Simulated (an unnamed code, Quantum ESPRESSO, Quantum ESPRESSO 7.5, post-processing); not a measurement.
# Charging Au(100), 5 layers

How does the Fermi level of Au(100), 5 layers move as charge is added against a counter-electrode?

Method: plane-wave DFT, PBE, GBRV ultrasoft pseudopotentials (geometry by the unnamed code with PAW datasets; geometry under PBE), in Quantum ESPRESSO 7.5.

**What experiment says.**

“Properties of real metallic surfaces: Effects of density functional semilocality and van der Waals nonlocality” (2017, arxiv:1702.08515) quotes from earlier work for Au (clean (100) face, which reconstructs): work function (clean (100) face, which reconstructs) 5.22 eV.

Most raw output is cut from this account.

## (1) Starting point

The cell holds 5 atoms: 5 Au. Its edges and angles: a = 2.885 Å, b = 2.885 Å, c = 23.160 Å, α = 90.0°, β = 90.0°, γ = 90.0°. It derives from Au. Vacuum lies along c.

## (2) Geometry from the unnamed code

A relaxation in the unnamed code fixes the structure of this slab for the runs on it.

input.yaml reads:

```yaml
crystal:
  lattice:
    - [2.8849956672, 0.0, 0.0]
    - [0.0, 2.8849956672, 0.0]
    - [0.0, 0.0, 23.16]
  atoms:
    - { symbol: Au, position: [0.0, 0.0, 0.3238341969] }
    - { symbol: Au, position: [0.5, 0.5, 0.4119170984] }
    - { symbol: Au, position: [0.0, 0.0, 0.5] }
    - { symbol: Au, position: [0.5, 0.5, 0.5880829016] }
    - { symbol: Au, position: [0.0, 0.0, 0.6761658031] }
kpoints:
  mp_grid: { grid: [8, 8, 1] }
hamiltonian:
  xc: pbe
scf:
  occupations: { method: fermi_dirac, width: 0.1 }
  convergence: { dr2_threshold: 1.0e-08 }
efield:
  axis: 3
  dipole_correction: true
  ramp_position: 0.97
  ramp_width: 0.04
relax:
  f_tol: 0.01
  constraints: [{ sites: [0, 1, 2] }]
output:
  write_potential: true
  write_density: true
  volumetric_format: npy
```

On the command line:

```sh
$ dft run input.yaml --threads 4 --pin off --max-ram 8192MiB --backend cpu --events-out ev --progress --plain --runs-dir out
```

Wall time 20 s (4 threads of Arm Neoverse N1, shared host); peak memory 0.55 GiB.

Step by step:

| step | energy less that of the first step (eV) | largest force component (eV/Å) |
| --- | --- | --- |
| 1 | 0.0000 | 0.3726 |
| 2 | -0.0431 | 0.0227 |
| 3 | -0.0433 | 0.0016 |

Forces are held to the 8 operations that the run works with; a distortion that breaks them can't arise in this run.

The atoms that moved most (Å):

| atom | dx | dy | dz | length |
| --- | --- | --- | --- | --- |
| Au5 | 0.000 | 0.000 | 0.211 | 0.211 |
| Au4 | 0.000 | 0.000 | 0.116 | 0.116 |

The relaxed structure:

```xyz
5
Lattice="2.8850 0.0000 0.0000 0.0000 2.8850 0.0000 0.0000 0.0000 23.1600" Properties=species:S:1:pos:R:3
Au    0.0000    0.0000    7.5000
Au    1.4425    1.4425    9.5400
Au    0.0000    0.0000   11.5800
Au    1.4425    1.4425   13.7364
Au    0.0000    0.0000   15.8706
```

The relaxation lowers the energy by 9 meV an atom. Held were the atoms numbered 1, 2 and 3; the forces quoted are those on the free ones.

Numbers from this step:

```
free energy                     : -65745.7430 eV
energy at zero smearing         : -65745.7181 eV
smearing term TS                : 0.04984 eV
Fermi energy                    : 6.263 eV
symmetry operations             : 8
work function of the upper face : 5.102 eV
work function of the lower face : 5.054 eV
dipole along the normal         : -0.002206 e·Å
```

## (3) SCF with pw.x: charge -0.025 e

ESM with bc3 puts vacuum below and a metal electrode at the cell's upper end, z = c/2, which holds the counter charge and sets the zero of potential. tot_charge counts missing electrons, so a negative value adds electrons. The energies and forces that the log prints for charged cells are not used here.

Level of this step: plane-wave DFT, PBE, GBRV ultrasoft pseudopotentials (Quantum ESPRESSO 7.5).

q0.in reads:

```
&control
  prefix = 'q0'
  outdir = './out'
  pseudo_dir = './pseudo'
  calculation = 'scf'
  tprnfor = .true.
/
&system
  ibrav = 0
  nat = 5
  ntyp = 1
  ecutwfc = 40
  ecutrho = 200
  occupations = 'smearing'
  smearing = 'mv'
  degauss = 0.02
  assume_isolated = 'esm'
  esm_bc = 'bc3'
  tot_charge = -0.025
/
&electrons
  conv_thr = 1e-08
  mixing_beta = 0.4
  electron_maxstep = 120
  mixing_mode = 'local-TF'
/
ATOMIC_SPECIES
  Au  196.9666  au_pbe_v1.uspp.F.UPF
CELL_PARAMETERS angstrom
  2.88499566720000 0.00000000000000 0.00000000000000
  0.00000000000000 2.88499566720000 0.00000000000000
  0.00000000000000 0.00000000000000 23.16000000000000
ATOMIC_POSITIONS crystal
  Au  0.000000000000 0.000000000000 -0.159123899043
  Au  0.500000000000 0.500000000000 -0.071040997543
  Au  0.000000000000 0.000000000000 0.017041904057
  Au  0.500000000000 0.500000000000 0.110150431208
  Au  0.000000000000 0.000000000000 0.202301791962
K_POINTS automatic
  8 8 1 0 0 0
```

On the command line:

```sh
$ OMP_NUM_THREADS=1 mpirun -n 4 pw.x -nk 4 -in q0.in > q0.out
```

This step gave:

```
Fermi energy                                                   : -2.179 eV
vacuum line at the lower end of the cell, over the Fermi level : 5.051 eV
slope of the potential above                                   : -0.5439 eV/Å
vacuum line at the upper end of the cell, over the Fermi level : 2.178 eV
```

The potential energy, planar mean oscillates, so the rows of the table below give means over windows of 1 Å about each position, cut where the curve ends. Its maxima inside the range that stand out by 2 % of the span (Å: eV): -3.7: -0.994, -2.7: -1.34, -1.6: -1.45, -0.6: -1.47, 0.3: -1.37, 1.5: -0.523, 2.5: -1.32, 3.6: -0.557, 4.8: -0.942, 6.8: 4.56. Its minima: -4.0: -1.59, -3.2: -2.00, -2.1: -2.38, -1.2: -2.39, -0.1: -2.33, 0.8: -2.17, 2.1: -2.15, 3.0: -2.19, 4.2: -1.82, 5.1: -1.55.

Electrostatic potential energy of an electron; zero at the Fermi level. Potential energy, planar mean against z; means over each step:

z (Å), potential energy, planar mean (eV) and a bar from the least value:
```
      -11       5.05 ##############################
      -10       5.05 ##############################
       -9       5.05 ##############################
       -8       5.05 ##############################
       -7       5.04 ##############################
       -6       4.92 #############################
       -5       3.12 ######################
       -4      -1.14 ###
       -3      -1.65 #
       -2      -1.92 
       -1      -1.92 
        0      -1.86 
        1      -1.53 ##
        2      -1.54 ##
        3      -1.65 #
        4      -1.23 ###
        5      -1.07 ####
        6       3.07 #####################
        7       4.50 ############################
        8       4.11 ##########################
        9       3.58 ########################
       10       3.04 #####################
       11       2.51 ###################
```

The run needed 26 iterations to bring the estimated error under 1e-08 Ry.

Inside the slab this potential holds the local part of the pseudopotentials, which can be repulsive at the nuclei; only its value in the vacuum has a meaning of its own.

Gauss's law asks for a slope of 180.95 q/A = -0.544 eV/Å in the gap; the run gives -0.544.

## (4) SCF with pw.x: charge -0.0125 e

The charge is stepped; where the run before has converged, its density is the start.

q1.in, as its differences from the input of step 3:

```diff
@@ -1,3 +1,3 @@
 &control
-  prefix = 'q0'
+  prefix = 'q1'
   outdir = './out'
@@ -18,3 +18,3 @@
   esm_bc = 'bc3'
-  tot_charge = -0.025
+  tot_charge = -0.0125
 /
@@ -25,2 +25,3 @@
   mixing_mode = 'local-TF'
+  startingpot = 'file'
 /
```

On the command line:

```sh
$ cp -r out/q0.save out/q1.save
$ OMP_NUM_THREADS=1 mpirun -n 4 pw.x -nk 4 -in q1.in > q1.out
```

Numbers from this step:

- Fermi energy: -3.632 eV
- vacuum line at the lower end of the cell, over the Fermi level: 5.059 eV
- slope of the potential above: -0.2720 eV/Å
- vacuum line at the upper end of the cell, over the Fermi level: 3.632 eV

The electrode's potential over the Fermi level goes from 2.178 to 3.632 eV, the far face's from 5.051 to 5.059 eV.

## (5) Ground state

q2.in, as its differences from the input of step 4:

```diff
@@ -1,3 +1,3 @@
 &control
-  prefix = 'q1'
+  prefix = 'q2'
   outdir = './out'
@@ -18,3 +18,3 @@
   esm_bc = 'bc3'
-  tot_charge = -0.0125
+  tot_charge = 0.0
 /
```

On the command line:

```sh
$ cp -r out/q1.save out/q2.save
$ OMP_NUM_THREADS=1 mpirun -n 4 pw.x -nk 4 -in q2.in > q2.out
```

Read from the output:

* Fermi energy: -5.100 eV
* vacuum line at the lower end of the cell, over the Fermi level: 5.058 eV
* slope of the potential above: 1.10e-5 eV/Å
* vacuum line at the upper end of the cell, over the Fermi level: 5.100 eV

The run needed 29 iterations to bring the estimated error under 1e-08 Ry.

The electrode's potential over the Fermi level goes from 3.632 to 5.100 eV, the far face's from 5.059 to 5.058 eV.

## (6) Ground state: charge 0.0125 e

q3.in, as its differences from the input of step 5:

```diff
@@ -1,3 +1,3 @@
 &control
-  prefix = 'q2'
+  prefix = 'q3'
   outdir = './out'
@@ -18,3 +18,3 @@
   esm_bc = 'bc3'
-  tot_charge = 0.0
+  tot_charge = 0.0125
 /
```

On the command line:

```sh
$ cp -r out/q2.save out/q3.save
$ OMP_NUM_THREADS=1 mpirun -n 4 pw.x -nk 4 -in q3.in > q3.out
```

This step gave:

| Quantity | Value |
| --- | --- |
| Fermi energy | -6.583 eV |
| vacuum line at the lower end of the cell, over the Fermi level | 5.053 eV |
| slope of the potential above | 0.2720 eV/Å |
| vacuum line at the upper end of the cell, over the Fermi level | 6.583 eV |

The electrode's potential over the Fermi level goes from 5.100 to 6.583 eV, the far face's from 5.058 to 5.053 eV.

## (7) Self-consistent run: charge 0.025 e

q4.in, as its differences from the input of step 6:

```diff
@@ -1,3 +1,3 @@
 &control
-  prefix = 'q3'
+  prefix = 'q4'
   outdir = './out'
@@ -18,3 +18,3 @@
   esm_bc = 'bc3'
-  tot_charge = 0.0125
+  tot_charge = 0.025
 /
```

On the command line:

```sh
$ cp -r out/q3.save out/q4.save
$ OMP_NUM_THREADS=1 mpirun -n 4 pw.x -nk 4 -in q4.in > q4.out
```

This step gave:

```
Fermi energy                                                   : -8.078 eV
vacuum line at the lower end of the cell, over the Fermi level : 5.047 eV
slope of the potential above                                   : 0.5440 eV/Å
vacuum line at the upper end of the cell, over the Fermi level : 8.079 eV
```

The electrode's potential over the Fermi level goes from 6.583 to 8.079 eV, the far face's from 5.053 to 5.047 eV.

## (8) Ground state: charge 0.0499 e

q5.in, as its differences from the input of step 7:

```diff
@@ -1,3 +1,3 @@
 &control
-  prefix = 'q4'
+  prefix = 'q5'
   outdir = './out'
@@ -18,3 +18,3 @@
   esm_bc = 'bc3'
-  tot_charge = 0.025
+  tot_charge = 0.0499
 /
```

On the command line:

```sh
$ cp -r out/q4.save out/q5.save
$ OMP_NUM_THREADS=1 mpirun -n 4 pw.x -nk 4 -in q5.in > q5.out
```

This step gave:

* Fermi energy: -11.08 eV
* vacuum line at the lower end of the cell, over the Fermi level: 5.042 eV
* slope of the potential above: 1.086 eV/Å
* vacuum line at the upper end of the cell, over the Fermi level: 11.08 eV

The electrode's potential over the Fermi level goes from 8.079 to 11.084 eV, the far face's from 5.047 to 5.042 eV.

Gauss's law asks for a slope of 180.95 q/A = 1.085 eV/Å in the gap; the run gives 1.086.

Each curve counts from the Fermi level of its own run.

The potential energy (potential at -0.025 e) oscillates, so the rows of the table below give means over windows of 1 Å about each position, cut where the curve ends. Its maxima inside the range that stand out by 2 % of the span (Å: eV): -3.7: -0.994, -2.7: -1.34, -1.6: -1.45, -0.6: -1.47, 0.3: -1.37, 1.5: -0.523, 2.5: -1.32, 3.6: -0.557, 4.8: -0.942, 6.8: 4.56. Its minima: -4.0: -1.59, -3.2: -2.00, -2.1: -2.38, -1.2: -2.39, -0.1: -2.33, 0.8: -2.17, 2.1: -2.15, 3.0: -2.19, 4.2: -1.82, 5.1: -1.55.

The runs together. The potential energy by z; means over each step:

| z (Å) | potential at -0.025 e (eV) | potential at -0.0125 e (eV) | potential at 0 e (eV) | potential at 0.0125 e (eV) | potential at 0.025 e (eV) | potential at 0.0499 e (eV) |
| --- | --- | --- | --- | --- | --- | --- |
| -11 | 5.05 | 5.06 | 5.06 | 5.05 | 5.05 | 5.04 |
| -10 | 5.05 | 5.06 | 5.06 | 5.05 | 5.05 | 5.04 |
| -9 | 5.05 | 5.06 | 5.06 | 5.05 | 5.05 | 5.04 |
| -8 | 5.05 | 5.06 | 5.06 | 5.05 | 5.05 | 5.04 |
| -7 | 5.04 | 5.05 | 5.05 | 5.04 | 5.04 | 5.03 |
| -6 | 4.92 | 4.93 | 4.93 | 4.93 | 4.92 | 4.92 |
| -5 | 3.12 | 3.13 | 3.13 | 3.13 | 3.12 | 3.12 |
| -4 | -1.14 | -1.14 | -1.13 | -1.14 | -1.14 | -1.14 |
| -3 | -1.65 | -1.64 | -1.64 | -1.65 | -1.65 | -1.65 |
| -2 | -1.92 | -1.91 | -1.91 | -1.92 | -1.92 | -1.92 |
| -1 | -1.92 | -1.91 | -1.92 | -1.92 | -1.92 | -1.92 |
| 0 | -1.86 | -1.86 | -1.86 | -1.86 | -1.86 | -1.86 |
| 1 | -1.53 | -1.52 | -1.52 | -1.52 | -1.52 | -1.52 |
| 2 | -1.54 | -1.54 | -1.54 | -1.54 | -1.53 | -1.53 |
| 3 | -1.65 | -1.64 | -1.64 | -1.63 | -1.63 | -1.62 |
| 4 | -1.23 | -1.22 | -1.21 | -1.20 | -1.19 | -1.17 |
| 5 | -1.07 | -1.06 | -1.05 | -1.05 | -1.04 | -1.02 |
| 6 | 3.07 | 3.13 | 3.18 | 3.24 | 3.30 | 3.44 |
| 7 | 4.50 | 4.73 | 4.98 | 5.23 | 5.49 | 6.04 |
| 8 | 4.11 | 4.59 | 5.09 | 5.60 | 6.13 | 7.20 |
| 9 | 3.58 | 4.33 | 5.10 | 5.88 | 6.68 | 8.28 |
| 10 | 3.04 | 4.06 | 5.10 | 6.15 | 7.22 | 9.37 |
| 11 | 2.51 | 3.80 | 5.10 | 6.42 | 7.75 | 10.4 |

## (9) Potential against charge, and the capacitance

Read from the output:

* mean capacitance (straight-line fit): 1.618 μF/cm²
* effective gap ε₀/C: 5.471 Å

The electrode's potential less the Fermi level by charge of the slab:

| charge of the slab (1e13 e/cm²) | electrode's potential less the Fermi level (eV) |
| --- | --- |
| -3.00 | 2.18 |
| -1.50 | 3.63 |
| 0.00 | 5.10 |
| 1.50 | 6.58 |
| 3.00 | 8.08 |
| 6.00 | 11.1 |

Differential capacitance against charge of the slab:

| charge of the slab (1e13 e/cm²) | differential capacitance (μF/cm²) |
| --- | --- |
| -2.25 | 1.66 |
| -0.75 | 1.64 |
| 0.75 | 1.62 |
| 2.25 | 1.61 |
| 4.50 | 1.59 |

## (10) Ground state: constant Fermi level -5.5 eV

GC-SCF turns the question round: the Fermi level is set (gcscf_mu, against the electrode) and the charge is found.

mu0.in, as its differences from the input of step 8:

```diff
@@ -1,3 +1,3 @@
 &control
-  prefix = 'q5'
+  prefix = 'mu0'
   outdir = './out'
@@ -18,10 +18,14 @@
   esm_bc = 'bc3'
-  tot_charge = 0.0499
+  lgcscf = .true.
+  gcscf_mu = -5.5
+  gcscf_conv_thr = 0.001
 /
 &electrons
-  conv_thr = 1e-08
-  mixing_beta = 0.4
-  electron_maxstep = 120
-  mixing_mode = 'local-TF'
-  startingpot = 'file'
+  conv_thr = 1e-09
+  mixing_beta = 0.2
+  electron_maxstep = 160
+  mixing_mode = 'TF'
+  diagonalization = 'rmm-davidson'
+  diago_rmm_conv = .false.
+  diago_full_acc = .true.
 /
```

On the command line:

```sh
$ OMP_NUM_THREADS=1 mpirun -n 4 pw.x -nk 4 -in mu0.in > mu0.out
```

This step gave:

| Quantity | Value |
| --- | --- |
| Fermi energy | -5.501 eV |
| charge found by GC-SCF | 0.003371 e |
| vacuum line at the lower end of the cell, over the Fermi level | 5.054 eV |
| slope of the potential above | 0.07335 eV/Å |
| vacuum line at the upper end of the cell, over the Fermi level | 5.501 eV |

The potential energy, planar mean oscillates, so the rows of the table below give means over windows of 1.04 Å about each position, cut where the curve ends. Its maxima inside the range that stand out by 2 % of the span (Å: eV): -3.7: -0.988, -2.7: -1.34, -1.6: -1.45, -0.6: -1.47, 0.3: -1.37, 1.5: -0.517, 2.5: -1.31, 3.6: -0.534, 4.8: -0.922. Its minima: -4.0: -1.59, -3.2: -2.00, -2.1: -2.38, -1.2: -2.39, -0.1: -2.33, 0.8: -2.17, 2.1: -2.14, 3.0: -2.18, 4.2: -1.79, 5.1: -1.53.

Electrostatic potential energy of an electron; zero at the Fermi level. The potential energy, planar mean by z; means over each step:

z (Å), potential energy, planar mean (eV) and a bar from the least value:
```
   -11.06       5.05 ############################
   -10.02       5.05 ############################
    -8.98       5.05 ############################
    -7.94       5.05 ############################
    -6.90       5.04 ############################
    -5.86       4.87 ############################
    -4.82       2.19 #################
    -3.78      -1.37 ##
    -2.74      -1.73 #
    -1.70      -1.95 
    -0.66      -1.88 
     0.38      -1.84 
     1.42      -1.22 ###
     2.46      -1.76 #
     3.50      -1.22 ###
     4.54      -1.35 ##
     5.58       0.96 ############
     6.62       4.78 ###########################
     7.66       5.19 #############################
     8.70       5.29 #############################
     9.74       5.37 ##############################
    10.78       5.44 ##############################
```

Gauss's law asks for a slope of 180.95 q/A = 0.073 eV/Å in the gap; the run gives 0.073.

## (11) SCF with pw.x: constant Fermi level -6.0 eV

mu1.in, as its differences from the input of step 10:

```diff
@@ -1,3 +1,3 @@
 &control
-  prefix = 'mu0'
+  prefix = 'mu1'
   outdir = './out'
@@ -19,3 +19,3 @@
   lgcscf = .true.
-  gcscf_mu = -5.5
+  gcscf_mu = -6.0
   gcscf_conv_thr = 0.001
```

On the command line:

```sh
$ OMP_NUM_THREADS=1 mpirun -n 4 pw.x -nk 4 -in mu1.in > mu1.out
```

Read from the output:

| Quantity | Value |
| --- | --- |
| Fermi energy | -6 eV |
| charge found by GC-SCF | 0.007602 e |
| vacuum line at the lower end of the cell, over the Fermi level | 5.048 eV |
| slope of the potential above | 0.1654 eV/Å |
| vacuum line at the upper end of the cell, over the Fermi level | 6.000 eV |

Gauss's law asks for a slope of 180.95 q/A = 0.165 eV/Å in the gap; the run gives 0.165.

(Part 1 of 2 ends here.)

[Logs are printed without paths, hosts, clocks, repeated set-up lines and the standing remarks that a program may print on its own settings, such as how far it seeks lower states.]

[Hosts, paths, dates, database ids (printed as entryN), source tags and the programs' standing remarks are cut or masked in the printed files.]

[Maps of the electrostatic potential energy from the unnamed code leave out the sawtooth potential of an applied field or a dipole correction, so their vacuum need not be flat; planar profiles and work functions include it.]
